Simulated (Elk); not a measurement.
**BaFeO3: spin-resolved bands and density of states**

Wanted: the exchange-split electronic structure of BaFeO3.

Calculated with Elk 11.2.3 (patched build); PBE with U = 5.40 eV, J = 0.90 eV on Fe d; all-electron APW+lo, Dirac cores, scalar-relativistic bands.

The database entry behind the starting cell differs from later determinations by our own check (an axis about 1.3 % long against later determinations), so it need not match the best structure at ambient conditions.

**1. Set-up**

Symmetry: Pm-3m, No. 221, cubic system. Conventional cell: a = 4.020 Å, b = 4.020 Å, c = 4.020 Å, α = 90.00°, β = 90.00°, γ = 90.00°. Ba has 12 O at 2.84 Å nearest. Fe has 6 O at 2.01 Å nearest. Nearest to O lie 2 Fe at 2.01 Å and 4 Ba at 2.84 Å. Farther neighbours and most contacts between anions are not listed.

**2. The magnetic state**

Bands and densities of states are read from a converged potential, so the magnetic state comes first.

This is the lowest of the starts that converged (ferro +).

Moments are seeded by fields in the spheres (the last three columns under atoms), set against the wanted direction and reduced each loop.

elk.in

```
tasks
  0
  33
  73

xctype
  20

reducebf
  0.6

epsengy
  1e-05

maxscl
  100

rgkmax
  7.0

nempty
  12

swidth
  0.003

lmaxi
  3

spinpol
  .true.

sppath
  './'

avec
  7.59669902100 0.00000000000 0.00000000000
  0.00000000000 7.59669902100 0.00000000000
  0.00000000000 0.00000000000 7.59669902100

atoms
  3
  'Ba.in'
  1
  0.0000000000 0.0000000000 0.0000000000   0.000000 0.000000 0.000000
  'Fe.in'
  1
  0.5000000000 0.5000000000 0.5000000000   0.000000 0.000000 -0.300000
  'O.in'
  3
  0.5000000000 0.5000000000 0.0000000000   0.000000 0.000000 0.000000
  0.0000000000 0.5000000000 0.5000000000   0.000000 0.000000 0.000000
  0.5000000000 0.0000000000 0.5000000000   0.000000 0.000000 0.000000

ngridk
  6 6 6

dft+u
  1 1
  2 2 0.198446 0.033074

plot3d
  0 0 0
  1 0 0
  0 1 0
  0 0 1
  21 21 21
```

Started as:

```
$ OMP_NUM_THREADS=4 elk
```

Numbers of over 12 decimals in the logs are rounded to 6 here.

Output:

```text
Warning(gndstate): forces or DFT+U at lmaxo under 8 : 6
  [figures from our tests cut]: type lmaxo 8 and lmaxapw 10

--- INFO.OUT ---
┌─────────────────────────┐
│ Elk code version 11.2.3 │
└─────────────────────────┘

All units are atomic (Hartree, Bohr, etc.)

┌─────────────────────────────────────────────────┐
│ Ground-state run starting from atomic densities │
└─────────────────────────────────────────────────┘

Lattice vectors :
   7.596699021       0.000000000       0.000000000
   0.000000000       7.596699021       0.000000000
   0.000000000       0.000000000       7.596699021

Species : 1 (Ba)
 parameters loaded from : Ba.in
 name : barium
 nuclear charge    :   -56.00000000
 electronic charge :    56.00000000
 atomic mass :    250331.8071
 muffin-tin radius :    2.800000000
 number of radial points in muffin-tin :   1393
 inner part over the whole radius :   0.9950032293E-02
 number on inner part of muffin-tin    :    996
 approximate nuclear radius :   0.9171481901E-04
 number of mesh points to nuclear radius :    504
 atomic positions (lattice), magnetic fields (Cartesian) :
  1 :   0.00000000  0.00000000  0.00000000    0.00000000  0.00000000  0.00000000

Species : 2 (Fe)
 parameters loaded from : Fe.in
 name : iron
 nuclear charge    :   -26.00000000
 electronic charge :    26.00000000
 atomic mass :    101799.2075
 muffin-tin radius :    2.141914006
 number of radial points in muffin-tin :    993
 inner part over the whole radius :   0.9919286542E-02
 number on inner part of muffin-tin    :    698
 approximate nuclear radius :   0.7160107270E-04
 number of mesh points to nuclear radius :    334
 atomic positions (lattice), magnetic fields (Cartesian) :
  1 :   0.50000000  0.50000000  0.50000000    0.00000000  0.00000000 -0.30000000

Species : 3 (O)
 parameters loaded from : O.in
 name : oxygen
 nuclear charge    :   -8.000000000
 electronic charge :    8.000000000
 atomic mass :    29165.12205
 muffin-tin radius :    1.606435505
 number of radial points in muffin-tin :    593
 inner part over the whole radius :   0.9821042156E-02
 number on inner part of muffin-tin    :    406
 approximate nuclear radius :   0.5115538663E-04
 number of mesh points to nuclear radius :    174
 atomic positions (lattice), magnetic fields (Cartesian) :
  1 :   0.50000000  0.50000000  0.00000000    0.00000000  0.00000000  0.00000000
  2 :   0.00000000  0.50000000  0.50000000    0.00000000  0.00000000  0.00000000
  3 :   0.50000000  0.00000000  0.50000000    0.00000000  0.00000000  0.00000000

Total number of atoms per unit cell :    5
Total muffin-tin volume :    185.2095994
 ratio of muffin-tin to unit cell volume :   0.4224630518

Spin treatment :
 spin-polarised
 global magnetic field (Cartesian) :    0.000000000       0.000000000       0.000000000
 collinear magnetisation in z-direction

Number of Bravais lattice symmetries :   48
Number of crystal symmetries         :   48
Crystal has inversion symmetry
Real symmetric eigensolver will be used

k-point grid :      6     6     6
k-point offset :    0.000000000       0.000000000       0.000000000
k-point set is reduced with full crystal symmetry group
Total number of k-points :       20

Muffin-tin radius times maximum |G+k| :    7.000000000
 using average radius
Maximum |G+k| for APW functions       :    3.585617181
Maximum (1/2)|G+k|²                   :    6.428325284
Maximum |G| for potential and density :    12.00000000
Constant for pseudocharge density :    8
 order of it for each species :   15  15  15
 order of it for pair densities of each species (exact exchange by exxq0 0: 15) :   15  12   5
Radial integration step length :    1

G-vector grid sizes :     30    30    30
Number of G-vectors :    12893

Maximum angular momentum used for
 APW functions            :    8
 outer part of muffin-tin :    6
 inner part of muffin-tin :    3

Number of empty states         :     60
Total number of valence states :    176
Total number of core states    :     52

Third-order local-orbitals added for an l without core states : T
Total number of local-orbitals :     65

Exchange-correlation functional :     20     0     0
 Perdew-Burke-Ernzerhof, Phys. Rev. Lett. 77, 3865 (1996)
 gradient requirement :    1
 generalised gradient approximation (GGA)

DFT+U calculation
 fully localised limit (FLL)
 see Phys. Rev. B 52, R5467 (1995)
 species : 2 (Fe), l = 2, U =   0.19844600, J =   0.03307400

Smearing type :    3
 Fermi-Dirac
Smearing width :   0.3000000000E-02
Effective electronic temperature (K) :    947.3250744

Mixing type :    3
 Broyden mixing, J. Phys. A: Math. Gen. 17, L317 (1984)

Kohn-Sham potential initialised from atomic data

┌──────────────────────────────┐
│ Self-consistent loop started │
└──────────────────────────────┘

┌─────────────────┐
│ Loop number : 1 │
└─────────────────┘

Energies :
 Fermi                       :     0.142541
 sum of occupied eigenvalues :     -5867.5843050207
 electron kinetic            :      10197.286118541
 core electron kinetic       :      9748.5345756472
 Coulomb                     :     -19556.095677615
 Coulomb potential           :     -15703.211872753
 nuclear-nuclear             :     -1027.0915150280
 electron-nuclear            :     -21375.637081662
 Hartree                     :      2846.6329190748
 Madelung                    :     -11704.489741239
 xc potential                :     -361.47023246570
 xc effective B-field        :    -0.284030
 external B-field            :      0.000000
 exchange                    :     -274.71640771727
 correlation                 :     -5.050162
 DFT+U                       :     0.277130
 electron entropic           :    -0.71378597803610E-03
 total energy                :     -9638.2997127346
 (external B-field energy excluded from total)

Density of states at Fermi energy :    22.56501933
 (states/Hartree/unit cell)

Estimated indirect band gap :   0.7183082882E-02
 from k-point 16 to k-point 4
Estimated direct band gap   :   0.1134666373E-01
 at k-point 3

Charges :
 core                        :    52.00000000
 valence                     :    54.00000000
 interstitial                :    6.612128052
 muffin-tins (core leakage)
  species : 1 (Ba)
   atom 1                    :    53.61484325     (  0.5191472809E-05)
  species : 2 (Fe)
   atom 1                    :    22.87541659     ( -0.2192826773E-06)
  species : 3 (O)
   atom 1                    :    7.632537370     ( -0.1720431793E-06)
   atom 2                    :    7.632537370     ( -0.1720431793E-06)
   atom 3                    :    7.632537370     ( -0.1720431793E-06)
 total in muffin-tins        :    99.38787195
 total calculated charge     :    105.9995387
 total charge                :    106.0000000
 error                       :   0.4612710142E-03

Moments :
 interstitial                :   0.2184976927
 muffin-tins
  species : 1 (Ba)
   atom 1                    :   0.7934733766E-02
  species : 2 (Fe)
   atom 1                    :    3.596634067
  species : 3 (O)
   atom 1                    :   0.5172850947E-01
   atom 2                    :   0.5172850947E-01
   atom 3                    :   0.5172850947E-01
 total in muffin-tins        :    3.759754330
 total moment                :    3.978252022

[... earlier loops left out ...]

┌──────────────────┐
│ Loop number : 26 │
└──────────────────┘

Energies :
 Fermi                       :     0.235820
 sum of occupied eigenvalues :     -5854.0020163738
 electron kinetic            :      10203.368373783
 core electron kinetic       :      9748.0222180694
 Coulomb                     :     -19561.735299191
 Coulomb potential           :     -15692.683670154
 nuclear-nuclear             :     -1027.0915150280
 electron-nuclear            :     -21397.085507448
 Hartree                     :      2862.4417232848
 Madelung                    :     -11715.393464114
 xc potential                :     -364.35933258651
 xc effective B-field        :    -0.327389
 external B-field            :      0.000000
 exchange                    :     -274.88694015104
 correlation                 :     -5.072197
 DFT+U                       :     0.371443
 electron entropic           :    -0.17099678211076E-02
 total energy                :     -9637.9563296217
 (external B-field energy excluded from total)

Density of states at Fermi energy :    57.19668471
 (states/Hartree/unit cell)

Estimated indirect band gap :   0.2305376114E-02
 from k-point 7 to k-point 6
Estimated direct band gap   :   0.8558504841E-02
 at k-point 10

Charges :
 core                        :    52.00000000
 valence                     :    54.00000000
 interstitial                :    6.833621584
 muffin-tins (core leakage)
  species : 1 (Ba)
   atom 1                    :    53.77081778     (  0.5081744348E-05)
  species : 2 (Fe)
   atom 1                    :    24.05470444     ( -0.2192832405E-06)
  species : 3 (O)
   atom 1                    :    7.113618730     ( -0.1693336218E-06)
   atom 2                    :    7.113618730     ( -0.1693336218E-06)
   atom 3                    :    7.113618730     ( -0.1693336218E-06)
 total in muffin-tins        :    99.16637842
 total calculated charge     :    105.9997032
 total charge                :    106.0000000
 error                       :   0.2968056147E-03

Moments :
 interstitial                :   0.1188724225
 muffin-tins
  species : 1 (Ba)
   atom 1                    :   0.6895702397E-02
  species : 2 (Fe)
   atom 1                    :    3.904007824
  species : 3 (O)
   atom 1                    :   0.6547408771E-01
   atom 2                    :   0.6547408771E-01
   atom 3                    :   0.6547408771E-01
 total in muffin-tins        :    4.107325790
 total moment                :    4.226198212

┌──────────────────────────────┐
│ Self-consistent loop stopped │
└──────────────────────────────┘

Warning : forces or DFT+U at lmaxo under 8 : 6

Wrote STATE.OUT
```

It took 3 min on 4 threads of Arm Neoverse V2, shared host; peak memory 0.51 GiB; 11 min of CPU time.

Spin moment in the muffin-tin sphere by atom:

```
atom  spin moment in the muffin-tin sphere (μB)
 Ba1                                       0.01
 Fe2                                       3.90
  O3                                       0.07
  O4                                       0.07
  O5                                       0.07
```

Read from the output:

```yaml
density_of_states_at_the_fermi_level: 2.102 states/eV/cell
moment_between_the_spheres: 0.1189 μB
magnetization: 4.226 μB
final_state: ferromagnetic
```

**3. Levels along a path and on the mesh**

The potential is kept. Point names follow a standard table for this cell's lattice and can differ from other conventions. The density of states is interpolated from the levels on the mesh (so its value at the Fermi level can differ from the smeared one of the ground-state run), and the bands are solved anew along a path of special points.

Edit elk.in of step 2 so:

```diff
@@ -1,5 +1,5 @@
 tasks
-  0
-  33
-  73
+  10
+  20
+  15
 
@@ -47,3 +47,3 @@
   1
-  0.5000000000 0.5000000000 0.5000000000   0.000000 0.000000 -0.300000
+  0.5000000000 0.5000000000 0.5000000000   0.000000 0.000000 -0.000300
   'O.in'
@@ -61,7 +61,14 @@
 
-plot3d
-  0 0 0
-  1 0 0
-  0 1 0
-  0 0 1
-  21 21 21
+wplot
+  300 60 1
+  -0.35000 0.25000
+
+plot1d
+  7 84
+  0.00000000 0.00000000 0.00000000
+  0.00000000 0.50000000 0.00000000
+  0.50000000 0.50000000 0.00000000
+  0.00000000 0.00000000 0.00000000
+  0.50000000 0.50000000 0.50000000
+  0.00000000 0.50000000 0.00000000
+  0.50000000 0.50000000 0.50000000
```

Started as:

```
$ OMP_NUM_THREADS=4 elk
```

Output:

```text
┌─────────────────────────────────┐
│ Elk code version 11.2.3 started │
└─────────────────────────────────┘

Info(readinput): the functional depends on the density's gradient
 muffin-tin radial points multiplied by    2.00000
 (not where nrmtscf is given)

┌───────────────────┐
│ Current task : 10 │
└───────────────────┘
Info(checkmt): changed muffin-tin radius of species 2 (Fe) from   2.4000 to   2.1419
Info(checkmt): changed muffin-tin radius of species 3 (O) from   1.8000 to   1.6064

Info(writedos):
 Total density of states written to TDOS.OUT

 Partial density of states written to PDOS_Sss_Aaaaa.OUT
 for all species and atoms

 Spin-quantisation axis :    0.000000000       0.000000000       1.000000000

 Eigenvalues of a random matrix symmetrised with the site
 symmetries in the Yₗₘ basis written to ELMIREP.OUT for all
 species and atoms. Degenerate eigenvalues correspond to
 irreducible representations of each site symmetry group

 Interstitial density of states written to IDOS.OUT

 Fermi energy is at zero in plots

 DOS units are states/Hartree/unit cell

┌───────────────────┐
│ Current task : 20 │
└───────────────────┘

Info(bandstr):
 Band structure plot written to BAND.OUT

 Fermi energy is at zero in plot

 Vertex location lines written to BANDLINES.OUT

┌───────────────────┐
│ Current task : 15 │
└───────────────────┘

Info(writelsj):
 muffin-tin L, S and J expectation values written to LSJ.OUT

┌──────────────────┐
│ Elk code stopped │
└──────────────────┘
```

It took 66 s on 4 threads; peak memory 0.85 GiB.

The electronic bands at the labelled points (eV, zero at the Fermi level; # counts the bands kept):

```
          point  up #11  up #12  up #13  up #14  down #6  down #7  down #8  down #9
              Γ   -1.20   -0.31   -0.31   -0.31    -0.98    -0.18    -0.18    -0.17
0.55 of the way   -1.20   -0.84   -0.52   -0.52    -1.40    -1.28    -0.60    -0.60
              X   -1.00   -0.99   -0.79   -0.79    -1.58    -1.58    -0.88    -0.88
0.55 of the way   -1.21   -1.18   -0.46    0.63    -1.65    -1.18    -1.02    -0.32
              M   -1.01   -1.01   -0.20    1.38    -2.34    -0.79    -0.79     0.04
        halfway   -1.32   -0.95   -0.71    0.24    -1.43    -1.05    -0.89    -0.41
              Γ   -1.20   -0.31   -0.31   -0.31    -0.98    -0.18    -0.18    -0.17
        halfway   -1.29   -0.70    0.13    0.13    -2.06    -0.63    -0.62    -0.48
              R   -0.16   -0.16    1.38    1.38    -2.09     0.08     0.08     0.08
        halfway   -0.71   -0.47   -0.05    0.64    -1.96    -0.79    -0.51    -0.37
              X   -1.00   -0.99   -0.79   -0.79    -1.58    -1.58    -0.88    -0.88
0.47 of the way   -0.75   -0.50   -0.17    0.54    -1.92    -0.85    -0.57    -0.45
              R   -0.16   -0.16    1.38    1.38    -2.09     0.08     0.08     0.08
```

The density of states has structure finer than the step of the table below, so its rows give means over 0.5 eV, whole bins alone (the curve runs from -9.52 to 6.75 eV). Peaks (eV: height): up -9.47: 4.58, -6.48: 11.9, -2.01: 2.81, -1.31: 6.72; down -9.42: 4.70, -3.37: 6.04, -2.07: 4.63, 2.45: 5.47; Ba1 p up -9.47: 3.91; Ba1 p down -9.42: 4.07; Fe2 d up -6.48: 10.1.

Density of states against energy, zero at the Fermi level; means over each step; 7 of 8 lines; values in states/eV/cell:

```
energy (eV)      up     down  Ba1 p up  Ba1 p down  Fe2 d up  Fe2 d down  O3 p up
       -9.0  1.5e-4  0.00246    1.3e-4     0.00215         0           0        0
       -8.5       0        0         0           0         0           0        0
       -8.0       0        0         0           0         0           0        0
       -7.5  0.0581        0    5.8e-5           0    0.0418           0  0.00337
       -7.0    2.03        0    0.0144           0      1.45           0    0.110
       -6.5    6.45        0     0.136           0      5.37           0    0.118
       -6.0   0.871  0.00182    0.0104           0     0.634           0   0.0368
       -5.5   0.614    0.171   0.00285      4.4e-5     0.359     0.00242   0.0396
       -5.0   0.338    0.721    4.7e-4      2.7e-4     0.122      0.0418   0.0348
       -4.5   0.364    0.778    7.3e-4     0.00296    0.0286      0.0704   0.0580
       -4.0   0.487    0.402   0.00307     0.00518    0.0222      0.0623   0.0844
       -3.5   0.906     3.78    0.0155      0.0417    0.0315       0.604    0.159
       -3.0   0.623     1.04   0.00647      0.0259     0.129      0.0899   0.0935
       -2.5   0.619    0.738   0.00885      0.0216     0.131      0.0744   0.0909
       -2.0    1.84     2.84    0.0271       0.145     0.217       0.325    0.320
       -1.5    3.86     1.51     0.112      0.0249     0.259      0.0983    0.768
       -1.0    3.78     2.59     0.102      0.0519     0.189      0.0829    0.807
       -0.5    2.74     2.72    0.0360      0.0607     0.108      0.0750    0.646
        0.0    1.05    0.723    0.0107     0.00310     0.123     0.00317    0.234
        0.5   0.726        0   0.00198           0     0.162           0    0.148
        1.0   0.590   2.2e-4    3.0e-4           0     0.158      1.9e-4    0.116
        1.5  0.0546    0.652         0      1.5e-4    0.0156       0.545   0.0119
        2.0       0     2.48         0     0.00207         0        2.02        0
        2.5       0     4.27         0     0.00758         0        3.37        0
        3.0       0    0.862         0     0.00119         0       0.642        0
        3.5       0    0.664         0      1.3e-4         0       0.461        0
        4.0       0    0.695         0      2.8e-5         0       0.464        0
        4.5       0    0.368         0           0         0       0.241        0
        5.0       0   9.5e-4         0           0         0      6.2e-4        0
        5.5  0.0208   0.0145    2.3e-5      1.3e-5         0           0   1.4e-4
        6.0   0.155    0.135    4.6e-4      4.0e-4    7.4e-5      2.7e-4  0.00196
```

**4. Summary of results**

```
state          : ferromagnetic
largest moment : 3.90 μB
```

Right at the Fermi level (the table gives means over its steps) the density of states is 1.0 states/eV a cell for spin up and 0.60 for spin down. Within the window shown, the centres of the Fe2 d states of the two spins lie 7.3 eV apart, a rough measure of the splitting of the spins, to which the U adds. The state is the lowest of the starts that converged; no opposed start was among them. These are Kohn–Sham levels without spin–orbit coupling. The net moment is no whole number, as in a metal, where a U can create or inflate moments that the crystal lacks. With a GGA and lmaxo under 10 this build's totals carry angular errors that reach some ten meV an atom in oxides, so smaller differences are in doubt.

[Logs and program files are shortened in this print: banners, set-up blocks, solver, clock and traceback lines can be left out without a mark of their own.]

[Logs are printed without paths, hosts, clocks, repeated set-up lines and the standing remarks that a program may print on its own settings, such as how far it seeks lower states.]

[Hosts, paths, dates, database ids (printed as entryN), source tags and the programs' standing remarks are cut or masked in the printed files.]

[Where a cell is said to come from a database of computed structures, the database is the Materials Project.]
